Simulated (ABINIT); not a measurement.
**Ag3SI (Pm-3m): bands and cutoff in G0W0 with ABINIT**

Aim: raise bands and screening cutoff together for Ag3SI (Pm-3m) and follow gap and time.

Method: PBEsol and many-body steps on it, plane waves, in ABINIT 10.8.3.

## 1. Starting point

Symmetry: Pm-3m, No. 221, cubic system. Conventional cell: a = 4.890 Å, b = 4.890 Å, c = 4.890 Å, α = 90.00°, β = 90.00°, γ = 90.00°. Nearest to Ag lie 2 S at 2.45 Å and 4 I at 3.46 Å and 8 Ag at 3.46 Å. S has 6 Ag at 2.45 Å nearest. Nearest to I lie 12 Ag at 3.46 Å. Farther neighbours and most contacts between anions are not listed.

The cell and positions come from the Crystallography Open Database and are kept as given unless a step says otherwise. Spin-orbit coupling is left out unless a step names it.

## 2. Empty states on the mesh, 2×2×2 mesh, 246 bands

This step: ABINIT 10.8.3; DFT, PBEsol, plane waves, norm-conserving pseudopotentials.

The sums over transitions need many empty states on a uniform mesh; this step solves for them.

The input, run.abi:

```
acell 3*1.0 Angstrom
rprim 
  4.890000000000 0.000000000000 0.000000000000
  0.000000000000 4.890000000000 0.000000000000
  0.000000000000 0.000000000000 4.890000000000
ntypat 3
znucl 47 16 53
natom 5
typat 1 1 1 2 3
xred 
  0.500000000000 0.500000000000 0.000000000000
  0.000000000000 0.500000000000 0.500000000000
  0.500000000000 0.000000000000 0.500000000000
  0.500000000000 0.500000000000 0.500000000000
  0.000000000000 0.000000000000 0.000000000000
pp_dirpath "pseudos"
pseudos "Ag.upf, S.upf, I.upf"
ecut 37
ngkpt 2 2 2
nshiftk 1
shiftk 0 0 0
kptopt 1
chksymbreak 0
iscf -2
irdden 1
istwfk *1
nband 246
nbdbuf 22
tolwfr 1e-09
nstep 60
prtvol 0
indata_prefix "in"
outdata_prefix "out"
tmpdata_prefix "tmp"
```

The run is started by

```console
$ OMP_NUM_THREADS=1 mpirun -n 4 abinit run.abi > log
```

Numbers of over 12 decimals in the logs are rounded to 6 here.

The program printed:

```text
.Version 10.8.3 of ABINIT. v10.8.2 released Aug 2026.

 Symmetries : space group Pm -3 m (#221); Bravais cP (primitive cubic)
[... echo of the input left out ...]
== DATASET  1 ==================================================================
-   mpi_nproc: 4, omp_nthreads: 1 (-1 if OMP is not activated)

--- !DatasetInfo
iteration_state: {dtset: 1, }
dimensions: {natom: 5, nkpt: 4, mband: 246, nsppol: 1, nspinor: 1, nspden: 1, mpw: 8480, }
cutoff_energies: {ecut:  37.0, pawecutdg:  -1.0, }
[...]
2.86678    2.87467    2.87467    2.91904    2.95261    2.95261    2.95261    2.96582
   2.96582    2.96582    2.98734    2.98735    2.98736    2.99350    2.99350    2.99352
   3.02311    3.02317    3.02333    3.05932    3.06008    3.06025
 prteigrs : prtvol=0 or 1, do not print more k-points.

== END DATASET(S) ==============================================================
================================================================================

 -outvars: echo values of variables after computation  --------
            nband         246
             nkpt           4
          spgroup         221
 [... the other variables as echoed above ...]

 Calculation completed.
```

Elapsed: 3.5 min, on 4 MPI ranks of Intel Xeon Platinum 8175M at 2.50GHz (Skylake/Cascade Lake), shared host; peak memory 0.58 GiB; 14 min of CPU time.

This step gave:

```yaml
gap: 0.6743 eV
k_of_the_valence_top: 0.5, 0.5, 0
k_of_the_conduction_bottom: 0, 0, 0
least_direct_gap: 0.9045 eV
k_points_computed: 4
lowest_point_of_the_top_converged_band_above_the_valence_top: 72.2383 eV
```

On this mesh the gap is 0.674 eV.

The density comes from a self-consistent run that is not shown.

## 3. Screening, 2×2×2 mesh, 58 bands, screening to 62.6 eV

The RPA dielectric matrix is built and inverted for each q.

This step: RPA screening on PBEsol, plane waves, norm-conserving pseudopotentials.

Edit run.abi of step 2 so:

```diff
@@ -23,10 +23,11 @@
 chksymbreak 0
-iscf -2
-irdden 1
 istwfk *1
-nband 246
-nbdbuf 22
-tolwfr 1e-09
-nstep 60
-prtvol 0
+occopt 1
+irdwfk 1
+optdriver 3
+nband 58
+ecuteps 2.3
+inclvkb 2
+awtr 1
+symchi 1
 indata_prefix "in"
```

The program printed:

```text
.Version 10.8.3 of ABINIT. v10.8.2 released Aug 2026.

 Symmetries : space group Pm -3 m (#221); Bravais cP (primitive cubic)
[... echo of the input left out ...]
== DATASET  1 ==================================================================
-   mpi_nproc: 4, omp_nthreads: 1 (-1 if OMP is not activated)

--- !DatasetInfo
iteration_state: {dtset: 1, }
dimensions: {natom: 5, nkpt: 4, mband: 58, nsppol: 1, nspinor: 1, nspden: 1, mpw: 8480, }
cutoff_energies: {ecut:  37.0, pawecutdg:  -1.0, }
electrons: {nelect:   7.00000000E+01, charge:   0.00000000E+00, occopt:   1.00000000E+00, tsmear:   1.00000000E-02, }

 SCREENING: Calculation of the susceptibility and dielectric matrices

 Based on a program developped by R.W. Godby, V. Olevano, G. Onida, and L. Reining.
 Incorporated in ABINIT by V. Olevano, G.-M. Rignanese, and M. Torrent.
.Using double precision arithmetic ; gwpc =  8

[... cell and pseudopotentials left out ...]
--------------------------------------------------------------------------------

 ==== K-mesh for the wavefunctions ====
 Number of points in the irreducible wedge :     4
[... list of points left out ...]
 Together with 48 symmetry operations and time-reversal symmetry
 yields     8 points in the full Brillouin Zone.

 ==== Q-mesh for the screening function ====
 Number of points in the irreducible wedge :     4
[... list of points left out ...]
 Together with 48 symmetry operations and time-reversal symmetry
 yields     8 points in the full Brillouin Zone.

 setmesh: FFT mesh size selected  =    32x   32x   32
          total number of points  =        32768

 vcoul_init : cutoff-mode = AUXILIARY_FUNCTION
 q-points for optical limit:   1
     1)      0.000010    0.000020    0.000030

- screening: taking advantage of time-reversal symmetry
- Maximum band index for partially occupied states nbvw = 35
- Remaining bands to be divided among processors   nbcw = 23
- Number of bands treated by each node ~5

 Number of electrons calculated from density =   70.0000; Expected =   70.0000
 average of density, n =  0.088710
 r_s =    1.3910
 omega_plasma =   28.7305 [eV]

 calculating chi0 at frequencies [eV] :
  1    0.000000E+00    0.000000E+00
  2    0.000000E+00    2.873049E+01

--------------------------------------------------------------------------------
  q-point number  1        q = ( 0.000000, 0.000000, 0.000000) [r.l.u.]
--------------------------------------------------------------------------------
[... chi0 elements left out ...]
 For q-point:  0.000010 0.000020 0.000030
  dielectric constant =  22.4057
  dielectric constant without local fields =  23.8439

  Average fulfillment of the sum rule on Im[epsilon] for q-point    1 :     16.82  [%]
[... wings left out ...]
  q-point number  2        q = ( 0.500000, 0.000000, 0.000000) [r.l.u.]
--------------------------------------------------------------------------------
[... chi0 elements left out ...]
  Average fulfillment of the sum rule on Im[epsilon] for q-point    2 :     23.94  [%]

 [... 2 further q-points ...]
```

It took 22 s on 4 MPI ranks; peak memory 0.93 GiB; 86 s of CPU time.

Numbers from this step:

```yaml
eps_infinity_with_local_fields_on_this_mesh_along_the_program_s_q_direction: 22.41
the_same_without_local_fields: 23.84
plasma_frequency: 28.73 eV
plane_waves_in_the_screening_matrix: 123
```

Local fields lower ε∞ by 6 %. On a Γ-centred mesh this coarse the value itself is usually too large, while a short band sum pulls it down.

## 4. 58 bands, 62.6 eV

The self-energy is evaluated for the states that the input lists, and the levels follow from it, in one-shot runs by the linearised quasiparticle equation.

This step: G0W0 on PBEsol, plane waves, norm-conserving pseudopotentials.

Edit run.abi of step 3 so:

```diff
@@ -26,8 +26,17 @@
 irdwfk 1
-optdriver 3
+optdriver 4
 nband 58
+gwcalctyp 0
+ecutsigx 37
+symsigma 1
+nkptgw 2
+kptgw 
+  0.5000000000 0.5000000000 0.0000000000
+  0.0000000000 0.0000000000 0.0000000000
+bdgw 
+  34 37
+  33 38
 ecuteps 2.3
-inclvkb 2
-awtr 1
-symchi 1
+irdscr 1
+ppmodel 1
 indata_prefix "in"
```

The program printed:

```text
.Version 10.8.3 of ABINIT. v10.8.2 released Aug 2026.

 Symmetries : space group Pm -3 m (#221); Bravais cP (primitive cubic)
[... echo of the input left out ...]
== DATASET  1 ==================================================================
-   mpi_nproc: 4, omp_nthreads: 1 (-1 if OMP is not activated)

--- !DatasetInfo
iteration_state: {dtset: 1, }
dimensions: {natom: 5, nkpt: 4, mband: 58, nsppol: 1, nspinor: 1, nspden: 1, mpw: 8480, }
cutoff_energies: {ecut:  37.0, pawecutdg:  -1.0, }
electrons: {nelect:   7.00000000E+01, charge:   0.00000000E+00, occopt:   1.00000000E+00, tsmear:   1.00000000E-02, }

 SIGMA: Calculation of the GW corrections

 Based on a program developped by R.W. Godby, V. Olevano, G. Onida, and L. Reining.
 Incorporated in ABINIT by V. Olevano, G.-M. Rignanese, and M. Torrent.
.Using double precision arithmetic ; gwpc =  8

[... cell and pseudopotentials left out ...]
--------------------------------------------------------------------------------

 ==== K-mesh for the wavefunctions ====
 Number of points in the irreducible wedge :     4
[... list of points left out ...]
 Together with 48 symmetry operations and time-reversal symmetry
 yields     8 points in the full Brillouin Zone.

 ==== Q-mesh for screening function ====
 Number of points in the irreducible wedge :     4
[... list of points left out ...]
 Together with 48 symmetry operations and time-reversal symmetry
 yields     8 points in the full Brillouin Zone.

 vcoul_init : cutoff-mode = AUXILIARY_FUNCTION
 q-points for optical limit:   1
     1)      0.000010    0.000020    0.000030
 setmesh: FFT mesh size selected  =    54x   54x   54
          total number of points  =       157464

 Number of electrons calculated from density =   70.0000; Expected =   70.0000
 average of density, n =  0.088710
 r_s =    1.3910
 omega_plasma =   28.7305 [eV]

 === KS Band Gaps ===
  >>>> For spin  1
   Minimum direct gap =   0.9045 [eV], located at k-point      :   0.5000  0.5000  0.0000
   Fundamental gap    =   0.6742 [eV], Top of valence bands at :   0.5000  0.5000  0.0000
                                       Bottom of conduction at :   0.0000  0.0000  0.0000
 SIGMA fundamental parameters:
 PLASMON POLE MODEL  1
 number of plane-waves for SigmaX                 8409
 number of plane-waves for SigmaC and W            123
 number of plane-waves for wavefunctions          8409
 number of bands                                    58
 number of independent spin polarizations            1
 number of spinorial components                      1
 number of k-points in IBZ                           4
 number of q-points in IBZ                           4
 number of symmetry operations                      48
 number of k-points in BZ                            8
 number of q-points in BZ                            8
 number of frequencies for dSigma/dE                 9
 frequency step for dSigma/dE [eV]                0.25
 number of omega for Sigma on real axis              0
 max omega for Sigma on real axis  [eV]           0.00
 zcut for avoiding poles [eV]                     0.10

 EPSILON^-1 parameters (SCR file):
 dimension of the eps^-1 matrix on file            123
 dimension of the eps^-1 matrix used               123
 number of plane-waves for wavefunctions          8409
 number of bands                                    58
 number of q-points in IBZ                           4
 number of frequencies                               2
 number of real frequencies                          1
 number of imag frequencies                          1

 matrix elements of self-energy operator (all in [eV])

 Perturbative Calculation

--- !SelfEnergy_ee
iteration_state: {dtset: 1, }
kpoint     : [   0.500,    0.500,    0.000, ]
spin       : 1
KS_gap     :    0.904
QP_gap     :    1.923
Delta_QP_KS:    1.018
data: !SigmaeeData |
     Band     E0 <VxcDFT>   SigX SigC(E0)      Z dSigC/dE  Sig(E)    E-E0       E
       34   5.745 -17.398 -20.387   3.422   0.783  -0.277 -17.059   0.339   6.084
       35   5.745 -17.398 -20.387   3.422   0.783  -0.277 -17.059   0.339   6.084
       36   6.650 -11.398  -6.791  -2.923   0.806  -0.241 -10.041   1.358   8.007
       37   7.605  -9.347  -5.307  -2.821   0.815  -0.227  -8.353   0.994   8.599

--- !SelfEnergy_ee
iteration_state: {dtset: 1, }
kpoint     : [   0.000,    0.000,    0.000, ]
spin       : 1
KS_gap     :    2.364
QP_gap     :    3.174
Delta_QP_KS:    0.811
data: !SigmaeeData |
     Band     E0 <VxcDFT>   SigX SigC(E0)      Z dSigC/dE  Sig(E)    E-E0       E
       33   4.056 -11.567 -14.342   3.206   0.783  -0.278 -11.230   0.337   4.393
       34   4.056 -11.567 -14.342   3.206   0.783  -0.278 -11.230   0.337   4.393
       35   4.056 -11.567 -14.342   3.206   0.783  -0.278 -11.230   0.337   4.393
       36   6.419 -15.054 -11.264  -2.347   0.795  -0.257 -13.906   1.148   7.567
       37   7.703 -12.962  -8.540  -2.762   0.804  -0.244 -11.627   1.335   9.038
       38   7.703 -12.962  -8.540  -2.762   0.804  -0.244 -11.627   1.335   9.038

== END DATASET(S) ==============================================================
================================================================================

 -outvars: echo values of variables after computation  --------
           etotal      0.0000000000E+00
            nband          58
             nkpt           4
          spgroup         221
 [... the other variables as echoed above ...]

 Calculation completed.
```

Wall time 12 s (4 MPI ranks); peak memory 1.1 GiB.

Numbers from this step:

- G0W0 gap on the points computed: 1.483 eV
- starting gap on the mesh: 0.6743 eV
- k of the valence top: 0.5, 0.5, 0
- k of the conduction bottom: 0, 0, 0
- Z at the valence top: 0.783
- Z at the conduction bottom: 0.795
- least direct G0W0 gap on the computed points: 1.923 eV

The gap on the mesh goes from 0.67 eV to 1.48 eV, a correction of +0.81 eV.

## 5. Screening, 2×2×2 mesh, 112 bands, screening to 114.3 eV

This step: RPA screening on PBEsol, plane waves, norm-conserving pseudopotentials.

Edit run.abi of step 4 so:

```diff
@@ -26,17 +26,8 @@
 irdwfk 1
-optdriver 4
-nband 58
-gwcalctyp 0
-ecutsigx 37
-symsigma 1
-nkptgw 2
-kptgw 
-  0.5000000000 0.5000000000 0.0000000000
-  0.0000000000 0.0000000000 0.0000000000
-bdgw 
-  34 37
-  33 38
-ecuteps 2.3
-irdscr 1
-ppmodel 1
+optdriver 3
+nband 112
+ecuteps 4.2
+inclvkb 2
+awtr 1
+symchi 1
 indata_prefix "in"
```

The program printed:

```text
.Version 10.8.3 of ABINIT. v10.8.2 released Aug 2026.

 Symmetries : space group Pm -3 m (#221); Bravais cP (primitive cubic)
[... echo of the input left out ...]
== DATASET  1 ==================================================================
-   mpi_nproc: 4, omp_nthreads: 1 (-1 if OMP is not activated)

--- !DatasetInfo
iteration_state: {dtset: 1, }
dimensions: {natom: 5, nkpt: 4, mband: 112, nsppol: 1, nspinor: 1, nspden: 1, mpw: 8480, }
cutoff_energies: {ecut:  37.0, pawecutdg:  -1.0, }
electrons: {nelect:   7.00000000E+01, charge:   0.00000000E+00, occopt:   1.00000000E+00, tsmear:   1.00000000E-02, }

 SCREENING: Calculation of the susceptibility and dielectric matrices

 Based on a program developped by R.W. Godby, V. Olevano, G. Onida, and L. Reining.
 Incorporated in ABINIT by V. Olevano, G.-M. Rignanese, and M. Torrent.
.Using double precision arithmetic ; gwpc =  8

[... cell and pseudopotentials left out ...]
--------------------------------------------------------------------------------

 ==== K-mesh for the wavefunctions ====
 Number of points in the irreducible wedge :     4
[... list of points left out ...]
 Together with 48 symmetry operations and time-reversal symmetry
 yields     8 points in the full Brillouin Zone.

 ==== Q-mesh for the screening function ====
 Number of points in the irreducible wedge :     4
[... list of points left out ...]
 Together with 48 symmetry operations and time-reversal symmetry
 yields     8 points in the full Brillouin Zone.

 setmesh: FFT mesh size selected  =    36x   36x   36
          total number of points  =        46656

 vcoul_init : cutoff-mode = AUXILIARY_FUNCTION
 q-points for optical limit:   1
     1)      0.000010    0.000020    0.000030

- screening: taking advantage of time-reversal symmetry
- Maximum band index for partially occupied states nbvw = 35
- Remaining bands to be divided among processors   nbcw = 77
- Number of bands treated by each node ~19

 Number of electrons calculated from density =   70.0000; Expected =   70.0000
 average of density, n =  0.088710
 r_s =    1.3910
 omega_plasma =   28.7305 [eV]

 calculating chi0 at frequencies [eV] :
  1    0.000000E+00    0.000000E+00
  2    0.000000E+00    2.873049E+01

--------------------------------------------------------------------------------
  q-point number  1        q = ( 0.000000, 0.000000, 0.000000) [r.l.u.]
--------------------------------------------------------------------------------
[... chi0 elements left out ...]
 For q-point:  0.000010 0.000020 0.000030
  dielectric constant =  22.4745
  dielectric constant without local fields =  24.0679

  Average fulfillment of the sum rule on Im[epsilon] for q-point    1 :     38.99  [%]
[... wings left out ...]
  q-point number  2        q = ( 0.500000, 0.000000, 0.000000) [r.l.u.]
--------------------------------------------------------------------------------
[... chi0 elements left out ...]
  Average fulfillment of the sum rule on Im[epsilon] for q-point    2 :     46.02  [%]

 [... 2 further q-points ...]
```

Run time: 60 s. Hardware: 4 MPI ranks; peak memory 1.2 GiB; 4 min of CPU time.

This step gave:

```yaml
eps_infinity_with_local_fields_on_this_mesh_along_the_program_s_q_direction: 22.47
the_same_without_local_fields: 24.07
plasma_frequency: 28.73 eV
plane_waves_in_the_screening_matrix: 341
```

(Continued in part 2 of 2.)

[Paths, hosts, dates, memory and timing lines, banners, echoed tables and standing remarks are left out of the program output.]

[Logs are printed without paths, hosts, clocks, repeated set-up lines and the standing remarks that a program may print on its own settings, such as how far it seeks lower states.]

[Runs of the session that timed out or met a known fault of the program may be left out.]

[Hosts, paths, dates, database ids (printed as entryN), source tags and the programs' standing remarks are cut or masked in the printed files.]

[G0W0 gaps are taken among the corrected bands and points alone; a level outside them can change the order at an edge.]

[Where the unnamed code stands beside ABINIT at settings called matched, ABINIT's density can come from a denser mesh and the files from another edition; pairs whose starting gaps differed by over 0.03 eV were left out, so agreement reads better than it is.]
